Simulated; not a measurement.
# The substitutional impurity Se_F in LiF (Fm-3m) at charge +1, part 2 of 2

One charge state (+1) of a substitutional impurity in LiF (Fm-3m), run in a cell of 54 host atoms with 1 F taken out and 1 Se put in.

Plane-wave PAW DFT, PBEsol; relaxation and single points of a defect supercell at fixed charge in a uniform background.

So far: The structure; Relaxing the atoms, PBEsol.

## Step 3: Single point

Level of this step: plane-wave PAW DFT, PBEsol; single point of a charged defect supercell on the structure relaxed with PBEsol; PAW set soft_1.

Defect states can disperse in a cell of this size, so the energy is taken again at a 2×2×2 shifted mesh, on the relaxed structure. This run also reports how far each state near the gap is spread, and the spin density at the nuclei.

The sampling is now a 2×2×2 shifted mesh.

qp1_M2.point/input.yaml

```yaml
crystal:
  checkpoint: "../qp1_M2.relax.run"
  host: checkpoint
total_charge: 1
basis:
  ecutwfc: 420
  xc_grid: 2
hamiltonian:
  xc: pbesol
  pseudopotentials: { kind: paw, paw: { folder: soft_1 }, xc_functional: pbe }
kpoints:
  mp_grid: { grid: [2, 2, 2], shift: [0.5, 0.5, 0.5] }
magnetization:
  spin_polarized: true
  initial_magnetization: 2
  spin_locking: { lock_magnetization: hard }
scf:
  occupations: { method: fermi_dirac, width: 0.01 }
  max_iter: 100
output:
  forces: true
  eigenvalues: true
  charged_corrections:
    epsilon: 2.09
    static_epsilon: 9.46
    defect_position: [0.5, 0.5, 0.5]
  eigenstates: { localisation: true }
  populations: true
  efg: {}
checkpoint:
  read: "../qp1_M2.relax.run"
  write: "../qp1_M2.point.run"
  compress: false
  write_wavefunctions: false
  write_every: 100000
```

Run with:

```bash
$ dft run input.yaml --threads 4 --pin off --max-ram 7536MiB --backend cpu --events-out ev --progress --plain --runs-dir out
```

Numbers of over 12 decimals in the logs are rounded to 6 here.

The program printed:

```text
[...]
crystal.checkpoint: the structure is that of <dir>, a `relax` run, at its step 8: its result, under pbesol at a charge of 1 e; 54 atoms read, 0 with a starting moment; crystal.structure_sha256 for this input is
[...]
Crystal: 54 atoms, lattice volume = 434.138 Å³
Basis set: ecut = 420 eV, 8441 PW (Γ), exchange–correlation on 120×120×120 points (8 copies of the dense FFT grid, shifted against one another)
Bands: 194, of which v1, the nominal top of the filled ones, is band 139 counted from 1 (138 counted from 0)
Symmetry: 1 space group operations
[...]
k-points: 4 of 8 (time reversal used)
[...]
Starting moments: Σ|m| = 2 μB on 54 of 54 sites; this step starts from the density that it was given
[...]
iter 1 solved again at ethr=1.88e-6 eV; its pass at ethr=3.10e-3 eV (dr2=5.22e-3 eV) is discarded
[...]
SCF iter   8: F=-31799.408638 eV  HF=-31799.408638 eV  |F-HF|=2.80e-10  |Δ(HF+E_count)|=   1.24e-9  Δρ=2.69e-7 (↑2.61e-7 ↓2.69e-7)  dr2=7.41e-10  dr2_m=5.15e-11  M=2.000 μB ∫|m|=2.091 μB  ethr=3.27e-12  ⟨swp⟩=1.0  Hψ=3972  notcnv=0
SCF 1 converged in 8 iterations: F = -31799.408638 eV  dr2 = 7.41e-10
[...]
SCF converged after 8 iterations
Stability checked in part: among states of this total moment the steps that led to this state did not find it unstable. No probe was made; neither looks for a lower state of another moment (fixed_total_moment; see scf.lower_state_search)
an eigenvalue changed by more than its tolerance at an iteration that met the thresholds in force, so the SCF went on 1 time: the last check found none over its tolerance
Magnetization: 2.0000 μB (140.0000 up, 138.0000 down)
Absolute magnetization: 2.0667 μB (∫|ρ↑−ρ↓|, with the PAW one-centre terms)
[...]
Per-site moments (μB) at R_I (Å): [(3.743979657174019e-5, 0.798989), (0.00136153, 0.820379), (0.000635604, 0.817382), [... 51 left out ...]
Free energy (F): -31799.408638 eV
[...]
Internal energy: -31799.408638 eV  (E = F + TS)
E sigma→0 (E₀):  -31799.408638 eV
Fermi energy:    4.077124 (↑ 7.203202, ↓ 4.077124) eV
[...]
--- Forces (eV/Å), atoms counted from 1 ---
  atom   1  Li    -0.00145515    -0.00097776    -0.00125285
  atom   2  F     -0.00043976    -0.00093492    -0.00034310
  [... 9 atoms left out ...]
  atom  12  F     -0.03300563     0.00001014     0.03599474
  [... 11 atoms left out ...]
  atom  24  F      0.00015155    -0.03729664     0.03547516
  [... 3 atoms left out ...]
  atom  28  Se    -0.00124526     0.00188448     0.00157888
  atom  29  Li     0.01236145     0.01990290    -0.01247048
  [... 3 atoms left out ...]
  atom  33  Li     0.01581902    -0.01291584     0.01702764
  [... 1 atom left out ...]
  atom  35  Li     0.01183692    -0.01833766    -0.01747532
  [... 4 atoms left out ...]
  atom  40  F      0.03589398    -0.03536376    -0.00038937
  [... 4 atoms left out ...]
  atom  45  Li    -0.01197223     0.01387637     0.01680081
  [... 1 atom left out ...]
  atom  47  Li    -0.01351966     0.01163808    -0.01277569
  [... 3 atoms left out ...]
  atom  51  Li    -0.01546883    -0.01133648     0.01132666
  [... 3 atoms left out ...]
  max |Σ_I F_I| component: 2.20e-7 eV/Å
--- PAW observables at the nuclei: V_zz in 10²¹ V/m², potentials from the cell's mean, atoms counted from 1 ---
  [... 22 lines on atoms farther from the defect left out ...]
  atom  12  F  V_zz =    +1.820045   η = 0.7922   by run symmetry: allowed
            electrostatic potential = -735.129155 V   contact ρ = 3115.623845 e/Å³   contact ρ_s (e/Å³): all electrons +0.281189, valence +0.401775
  [... 22 lines on atoms farther from the defect left out ...]
  atom  24  F  V_zz =    +1.795888   η = 0.7998   by run symmetry: allowed
[...]
atom  28  Se V_zz =   -72.820889   η = 0.0001   by run symmetry: allowed
[...]
atom  29  Li V_zz =    -0.066451   η = 0.9288   by run symmetry: allowed
[...]
atom  33  Li V_zz =    -0.066642   η = 0.9321   by run symmetry: allowed
[...]
atom  35  Li V_zz =    -0.067616   η = 0.9366   by run symmetry: allowed
[...]
atom  40  F  V_zz =    +1.790272   η = 0.8043   by run symmetry: allowed
[...]
atom  45  Li V_zz =    -0.065448   η = 0.9330   by run symmetry: allowed
[...]
atom  47  Li V_zz =    -0.064639   η = 0.9249   by run symmetry: allowed
[...]
atom  51  Li V_zz =    -0.064758   η = 0.9258   by run symmetry: allowed
[...]
--- Charged-cell corrections in eV (Makov–Payne, q = +1.000 e, ε = 2.090 of the electrons, 9.460 with the ions) ---
[...]
E_corr1          = +1.314032  (monopole, q²α_M/2εL)
  F Makov-Payne    = n/a  (the rows are of the electrons' constant alone; dft place-levels tells what screens the charge)
[...]
--- Band table (eV; the first three rows and the last of 8) ---
[...]
[... further k-points left out ...]
--- Löwdin populations: 54 sites ---
  site symbol       q [e]    m [muB]
     0     Li      2.2164     0.0003
     1      F      7.7151     0.0015
  [... 9 atoms left out ...]
    11      F      7.6817     0.0552
  [... 11 atoms left out ...]
    23      F      7.6822     0.0546
  [... 3 atoms left out ...]
    27     Se     16.0340     1.5523
    28     Li      2.2357     0.0032
  [... 3 atoms left out ...]
    32     Li      2.2357     0.0032
  [... 1 atom left out ...]
    34     Li      2.2357     0.0032
  [... 4 atoms left out ...]
    39      F      7.6823     0.0544
  [... 4 atoms left out ...]
    44     Li      2.2357     0.0033
  [... 1 atom left out ...]
    46     Li      2.2357     0.0033
  [... 3 atoms left out ...]
    50     Li      2.2357     0.0033
  [... 3 atoms left out ...]
  spilling = 0.005695 (of n_electrons = 278.000000)
```

Wall time 71 s (4 threads of Arm Neoverse V1, shared host); peak memory 2.1 GiB; 4.4 min of CPU time.

Reading the cycles: dr2 is the Hartree energy of the density residual (eV), the measure of convergence; HF is the Harris–Foulkes estimate of the energy, which meets the free energy F at convergence.

Under PBEsol at a 2×2×2 shifted mesh the largest force component on this structure is 0.04 eV/Å.

States next to the filling edge at the first k-point, on the run's own zero (eigenstates.tsv). The participation number counts the atoms that a state is spread over, of 54; bands count from 0.

| spin | band | energy (eV) | occupation | participation | largest share on | share |
| --- | --- | --- | --- | --- | --- | --- |
| down | 132 | 1.334 | 1.00 | 16.8 | F48 | 0.10 |
| down | 133 | 1.366 | 1.00 | 14.7 | F54 | 0.11 |
| down | 134 | 1.366 | 1.00 | 14.8 | F54 | 0.11 |
| down | 135 | 1.410 | 1.00 | 23.8 | F8 | 0.07 |
| down | 136 | 1.410 | 1.00 | 23.7 | F20 | 0.07 |
| down | 137 | 3.872 | 1.00 | 3.0 | Se28 | 0.56 |
| down | 138 | 4.462 | 0.00 | 2.9 | Se28 | 0.57 |
| down | 139 | 4.462 | 0.00 | 2.9 | Se28 | 0.57 |
| down | 140 | 11.031 | 0.00 | 52.3 | F2 | 0.02 |
| down | 141 | 11.851 | 0.00 | 47.4 | Se28 | 0.03 |
| down | 142 | 12.111 | 0.00 | 43.0 | Se28 | 0.04 |
| up | 134 | 1.330 | 1.00 | 13.4 | F54 | 0.14 |
| up | 135 | 1.396 | 1.00 | 19.5 | F20 | 0.08 |
| up | 136 | 1.396 | 1.00 | 19.4 | F8 | 0.08 |
| up | 137 | 3.190 | 1.00 | 3.6 | Se28 | 0.50 |
| up | 138 | 3.191 | 1.00 | 3.6 | Se28 | 0.50 |
| up | 139 | 3.370 | 1.00 | 3.3 | Se28 | 0.54 |
| up | 140 | 11.011 | 0.00 | 52.2 | F2 | 0.02 |
| up | 141 | 11.795 | 0.00 | 46.4 | Se28 | 0.04 |
| up | 142 | 11.970 | 0.00 | 38.3 | Se28 | 0.07 |
| up | 143 | 11.971 | 0.00 | 38.3 | Se28 | 0.07 |
| up | 144 | 12.108 | 0.00 | 45.2 | Li27 | 0.03 |

Under PBEsol at the first k-point of a 2×2×2 shifted mesh, the highest filled state is spin down, spread over 3 of 54 atoms, and the lowest empty one, 0.59 eV above it, is spin down, spread over 3 of 54 atoms.

Valence electrons by atom (Löwdin), nearest atoms first, with the excess over far atoms of the same element, which can also hold differences between inequivalent host sites (the log counts sites from 0):

| atom | distance from the centre (Å) | electrons | excess |
| --- | --- | --- | --- |
| Se28 | 0.01 | 16.034 | - |
| Li47 | 2.32 | 2.236 | 0.019 |
| Li35 | 2.32 | 2.236 | 0.019 |
| Li51 | 2.33 | 2.236 | 0.019 |
| Li29 | 2.33 | 2.236 | 0.019 |
| Li45 | 2.33 | 2.236 | 0.019 |
| Li33 | 2.33 | 2.236 | 0.019 |
| F24 | 2.80 | 7.682 | -0.035 |

The largest moments in the atoms' spheres: Se28 0.81, F12 0.06, F16 0.06, F32 0.06, F24 0.06, F40 0.06 μB.

Isotropic hyperfine couplings from the contact spin densities (Fermi contact term with core polarisation, no dipolar part), the largest:

| atom | isotope | distance from the centre (Å) | contact spin density (e/Å³) | A (MHz) |
| --- | --- | --- | --- | --- |
| F12 | 19F | 2.80 | 0.281 | 87.7 |
| F16 | 19F | 2.81 | 0.280 | 87.4 |
| F32 | 19F | 2.81 | 0.279 | 87.0 |
| F24 | 19F | 2.80 | 0.278 | 86.6 |
| F40 | 19F | 2.80 | 0.277 | 86.3 |
| F44 | 19F | 2.81 | 0.276 | 86.0 |
| Se28 | 77Se | 0.01 | -1.21 | -76.6 |
| F46 | 19F | 2.90 | 0.0387 | 12.1 |
| F26 | 19F | 2.91 | 0.0384 | 12.0 |
| F22 | 19F | 2.91 | 0.0383 | 12.0 |

From the caveats of place-levels on the PBEsol run of this state at a 2×2×2 shifted mesh, each cut to its opening words:

- charge +1 (2 μB): its alignment with the host at atomic sites is doubtful: the cell is too small to show whether the defect's potential has decayed: take a larger one

## Step 4: Results

```yaml
charge: +1
total_moment: 2.00 μB, locked in the input
energy_gained_in_the_first_finished_relaxation_of_this_state_as_set_up: 3.87 eV, from the randomly displaced start
largest_displacement_from_the_ideal_sites: 0.35 Å
neighbours_of_se28: Li 2.32, Li 2.33, Li 2.33, Li 2.33, Li 2.33, Li 2.33 Å
correction_by_place_levels_image_charge_and_alignment_pbesol: 0.80 eV
move_of_se28_off_its_site: 0.00 Å
highest_filled_state_at_the_first_k_point: spin down, spread over 3 of 54 atoms
lowest_empty_state_at_the_first_k_point: 0.59 eV above it, spin down, spread over 3 of 54 atoms
largest_moment_in_an_atom_s_sphere: 0.81 μB on Se28
largest_contact_hyperfine_coupling: 88 MHz (19F, F12)
```

**Reading.** At charge +1 the cell relaxes by 3.87 eV from its start (a figure that depends in part on that start) in its first finished relaxation; after the last one (PBEsol) atoms stand up to 0.35 Å from the ideal sites; at the first k-point the highest filled state is spread over 3 of 54 atoms and the lowest empty one lies 0.59 eV above it. place-levels (PBEsol) holds charge +1 at 2 μB (lowest) and 0 μB (0.48 eV over the lowest), and puts (+1/0) at 2.69 eV above the valence top, with a gap of 9.06 eV. The energy fell by 3.871 eV from the randomly displaced start; against the sites as typed, Li35 ends farthest off, by 0.35 Å, once the mean shift is taken out. Against a neutral run at the same places, place-levels reads the difference in charge as narrow (1.02 Å where it is widest against the cell, wide from 1.20 Å); the carrier so read can be that of either run. Keep in mind: the images are only 8.5 Å apart; PBEsol makes the gap too small and tends to spread out bound carriers.

[Logs are printed without paths, hosts, clocks, repeated set-up lines and the standing remarks that a program may print on its own settings, such as how far it seeks lower states.]

[Hosts, paths, dates, database ids (printed as entryN), source tags and the programs' standing remarks are cut or masked in the printed files.]

[A defect's name tells the site on which it was built; relaxed atoms can leave that site.]

[For some hosts the program warned that the k-mesh of the response run may be too coarse for force constants and the static dielectric constant; such warnings are not shown here.]
